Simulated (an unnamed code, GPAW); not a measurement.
# LiCuSO (model structure): what the settings do to the optical spectrum, part 2 of 2

Aim: to see which settings the spectrum of LiCuSO (model structure) depends on. The structure is a model built here, which may or may not match a known phase. It was built so: 1 of the 2 O atoms of the cell replaced by S in the C2/m structure of LiCuO2. The cell is first relaxed with the unnamed code.

GPAW 26.7.0; DFT, LDA, plane-wave PAW (GPAW data sets), scalar-relativistic, RPA, optical limit.

So far. Step 3 (Ground state): There are states at the Fermi level within the smearing, so the occupations stay smeared and the carriers get a Drude term. Step 6 (Fewer bands): The most distinct maxima of the Im ε (base run) lie at 0.72 and 6.12 eV, the highest at 0.716 eV.

### 7. Broadening, 0.02 eV

Only the lines' width or shape changes, not the transitions.

The input, df.py:

```python
from gpaw.response.df import DielectricFunction

df = DielectricFunction('full.gpw', frequencies={'type': 'nonlinear', 'domega0': 0.03, 'omega2': 8},
                        ecut=50,
                        eta=0.02,
                        nbands=37,
                        rate=0.03,
                        txt='df.txt')
for direction in ['x']:
    df.get_dielectric_function(xc='RPA', direction=direction, filename=f'df_{direction}.csv')
```

The run is started by

```sh
OMP_NUM_THREADS=1 python df.py
```

Numbers of over 12 decimals in the logs are rounded to 6 here.

Log:

```text
Using integrator: PointIntegrator
NonLinearFrequencyDescriptor(from 0.000 to 51.018 eV, 468 points)
Nonperiodic BCs:  [False False False]
Using integrator: PointIntegrator
NonLinearFrequencyDescriptor(from 0.000 to 51.018 eV, 468 points)
Nonperiodic BCs:  [False False False]
Using integrator: PointIntegrator

Calculating chi0 body with:
    Ground state adapter containing:
    Number of spins: 1
    Number of kpoints: 1176
    Number of irreducible kpoints: 324
    Number of completely occupied states: 10
    Number of partially occupied states: 13

[...]
Integral kind: spectral function wings

Calculating drude chi0 with:
    Number of frequency points:468
    Plasma frequency decay rate: 0.03 eV

    Ground state adapter containing:
    Number of spins: 1
    Number of kpoints: 1176
    Number of irreducible kpoints: 324
    Number of completely occupied states: 10
    Number of partially occupied states: 13

Symmetries of q_c:
    Direct symmetries (Uq -> q): 2
    Indirect symmetries (TUq -> q): 2
In total 4 allowed symmetries.

324 groups of equivalent kpoints. 72.448980% reduction.

Integral kind: intraband
Plasma frequency:
[[3.42+0.j   0.  -0.j   0.  -1.51j]
 [0.  -0.j   3.95-0.j   0.  +0.j  ]
 [0.  -1.51j 0.  +0.j   2.31-0.j  ]]
```

The Im ε has structure finer than the step of the table below, so its rows give means over 0.5 eV, whole bins alone (the curve runs from 0.305 to 25.0 eV). Peaks (eV: height): base run 0.72: 25.4, 6.12: 4.78; broadening, 0.02 eV 0.75: 43.8.

The runs together. Im ε against photon energy; means over each step:

```
photon energy (eV)  base run  broadening, 0.02 eV
               1.0      16.3                 18.2
               1.5      5.71                 5.21
               2.0      2.89                 2.69
               2.5      2.15                 1.98
               3.0      2.75                 2.81
               3.5      2.58                 2.71
               4.0      1.44                 1.25
               4.5      1.42                 1.31
               5.0      1.71                 1.52
               5.5      3.08                 3.20
               6.0      4.21                 4.45
               6.5      4.13                 4.13
               7.0      4.48                 4.62
               7.5      4.32                 4.46
               8.0      3.75                 3.87
               8.5      2.92                 2.79
               9.0      3.05                 3.10
               9.5      2.92                 2.95
              10.0      2.68                 2.70
              10.5      2.53                 2.53
              11.0      2.53                 2.56
              11.5      2.41                 2.44
              12.0      2.18                 2.21
              12.5      1.93                 1.92
              13.0      1.64                 1.63
              13.5      1.41                 1.35
              14.0      1.44                 1.43
              14.5      1.47                 1.47
              15.0      1.59                 1.62
              15.5      1.54                 1.56
              16.0      1.43                 1.45
              16.5      1.20                 1.19
              17.0      1.09                 1.09
              17.5      1.00                0.993
              18.0     0.903                0.899
              18.5     0.788                0.775
              19.0     0.757                0.759
              19.5     0.678                0.667
              20.0     0.627                0.625
              20.5     0.566                0.556
              21.0     0.527                0.516
              21.5     0.523                0.518
              22.0     0.524                0.532
              22.5     0.453                0.439
              23.0     0.452                0.451
              23.5     0.437                0.435
              24.0     0.418                0.412
              24.5     0.418                0.421
```

### 8. Coarser mesh, 6×6×4

The spectrum is a sum over the zone, so the mesh is the first thing to converge.

This step: DFT, LDA, plane-wave PAW (GPAW data sets), scalar-relativistic, bands at fixed density (GPAW 26.7.0).

The input, nscf.py:

```python
from ase.dft.bandgap import bandgap
from gpaw import GPAW, FermiDirac

calc = GPAW('gs.gpw').fixed_density(kpts={'size': (6, 6, 4), 'gamma': True}, nbands=43, convergence={'bands': 37},
                                    occupations=FermiDirac(0.05), txt='nscf.txt')
print('gap (eV)', bandgap(calc, output=None)[0])
print('direct gap (eV)', bandgap(calc, direct=True, output=None)[0])
print('top band over the Fermi level (eV)', min(calc.get_eigenvalues(kpt=k)[36] for k in range(len(calc.get_ibz_k_points()))) - calc.get_fermi_level())
calc.write('full.gpw', mode='all')
```

The run is started by

```sh
OMP_NUM_THREADS=1 python nscf.py
```

Log:

```text
Diagonalizing LCAO Hamiltonian
Converting LCAO to pw mode
convergence criteria:
- Maximum integral of absolute [eigenst]ate change: 4e-08 eV^2 / valence electron
maximum number of iterations: 150

SCF iterations
|iter     |      energy | eigst |  dens |
|iter:   1||             | +3.34 |       |
|iter:   2||             | +1.96 |       |
|iter:   3||             | +1.09 |       |
[...]
|iter:  12||             | -6.44 |       |
|iter:  13||             | -7.08 |       |
|iter:  14||             | -7.60c|       |
SCF steps: 14
  __  _  _
 | _ |_)|_||  |
 |__||  | ||/\| - 26.7.0

Versions:
  Python: 3.12.14
  ASE:    3.29.0
  Numpy:  2.5.5
  Scipy:  1.18.1
  Libxc:  7.0.0

Input parameters:
  mode=PW(ecut=500.0),
  convergence={'bands': 37},
  gpts=array([18, 18, 40]),
  kpts=MonkhorstPack(size=(6, 6, 4), gamma=True),
  maxiter=150,
  nbands=43,
  occupations=Occupations(name='fermi-dirac', width=0.05, fixmagmom=False),
  parallel={},
  xc=XC(name='LDA')

--- standard output ---
gap (eV) 0.0
direct gap (eV) 0.0
top band over the Fermi level (eV) 29.135131
```

### 9. Dielectric function on the coarser mesh, 6×6×4

This step: DFT, LDA, plane-wave PAW (GPAW data sets), scalar-relativistic, RPA, optical limit (GPAW 26.7.0).

Changes to df.py since step 7:

```diff
@@ -4,3 +4,3 @@
                         ecut=50,
-                        eta=0.02,
+                        eta=0.1,
                         nbands=37,
```

The run is started by

```sh
OMP_NUM_THREADS=1 python df.py
```

Log:

```text
Using integrator: PointIntegrator
NonLinearFrequencyDescriptor(from 0.000 to 50.622 eV, 467 points)
Nonperiodic BCs:  [False False False]
Using integrator: PointIntegrator
NonLinearFrequencyDescriptor(from 0.000 to 50.622 eV, 467 points)
Nonperiodic BCs:  [False False False]
Using integrator: PointIntegrator

Calculating chi0 body with:
    Ground state adapter containing:
    Number of spins: 1
    Number of kpoints: 144
    Number of irreducible kpoints: 47
    Number of completely occupied states: 10
    Number of partially occupied states: 13

[...]
Integral kind: spectral function wings

Calculating drude chi0 with:
    Number of frequency points:467
    Plasma frequency decay rate: 0.03 eV

    Ground state adapter containing:
    Number of spins: 1
    Number of kpoints: 144
    Number of irreducible kpoints: 47
    Number of completely occupied states: 10
    Number of partially occupied states: 13

Symmetries of q_c:
    Direct symmetries (Uq -> q): 2
    Indirect symmetries (TUq -> q): 2
In total 4 allowed symmetries.

47 groups of equivalent kpoints. 67.361111% reduction.

Integral kind: intraband
Plasma frequency:
[[3.85+0.j  0.  -0.j  0.  -1.7j]
 [0.  -0.j  3.02-0.j  0.  +0.j ]
 [0.  -1.7j 0.  +0.j  2.38+0.j ]]
```

The sum runs over mesh points 0.43 Å⁻¹ apart with no interpolation, so peaks are partly noise of the mesh, and the Drude plasma energy, a sum over the Fermi surface, isn't converged.

The Im ε has structure finer than the step of the table below, so its rows give means over 1 eV, whole bins alone (the curve runs from 0.305 to 25.0 eV). Peaks (eV: height): base run 0.7: 25.4, 6.1: 4.78; dielectric function on the coarser mesh, 6×6×4 1.0: 16.7, 3.0: 5.55, 6.5: 5.36.

The runs together. The Im ε by photon energy; means over each step:

```
photon energy (eV)  base run  dielectric function on the coarser mesh, 6×6×4
                 1      14.8                                            12.2
                 2      3.01                                            3.28
                 3      2.63                                            3.17
                 4      1.64                                            1.82
                 5      1.90                                            2.09
                 6      4.04                                            3.94
                 7      4.38                                            3.98
                 8      3.66                                            3.34
                 9      2.97                                            3.04
                10      2.68                                            2.71
                11      2.52                                            2.44
                12      2.18                                            2.21
                13      1.63                                            1.65
                14      1.44                                            1.35
                15      1.55                                            1.53
                16      1.41                                            1.37
                17      1.08                                            1.11
                18     0.902                                           0.912
                19     0.747                                           0.752
                20     0.621                                           0.622
                21     0.531                                           0.524
                22     0.511                                           0.508
                23     0.447                                           0.432
                24     0.424                                           0.413
```

### 10. Summary of results

In words: The carriers' damping of 0.03 eV is typed, not computed; it shapes the response at the lowest energies. The run has no spin polarisation; magnetic order or correlation, untested here, could change the spectrum. In this version of GPAW the matrix elements of the optical limit are incomplete, which can lower ε − 1 by up to a tenth where first-row anions or d states rule, and shift it by more in d metals. GPAW's carrier term has the form −ωp²/(ω + i·rate)², which damps like twice the rate and fails at low energy, so the curves leave the lowest energies out. In the base run the sum runs over mesh points 0.19 Å⁻¹ apart with no interpolation, so peaks are partly noise of the mesh, and the Drude plasma energy, a sum over the Fermi surface, isn't converged.

[Machine, clock and banner lines and Python warnings are left out of the logs.]

[Logs are printed without paths, hosts, clocks, repeated set-up lines and the standing remarks that a program may print on its own settings, such as how far it seeks lower states.]

[Hosts, paths, dates, database ids (printed as entryN), source tags and the programs' standing remarks are cut or masked in the printed files.]
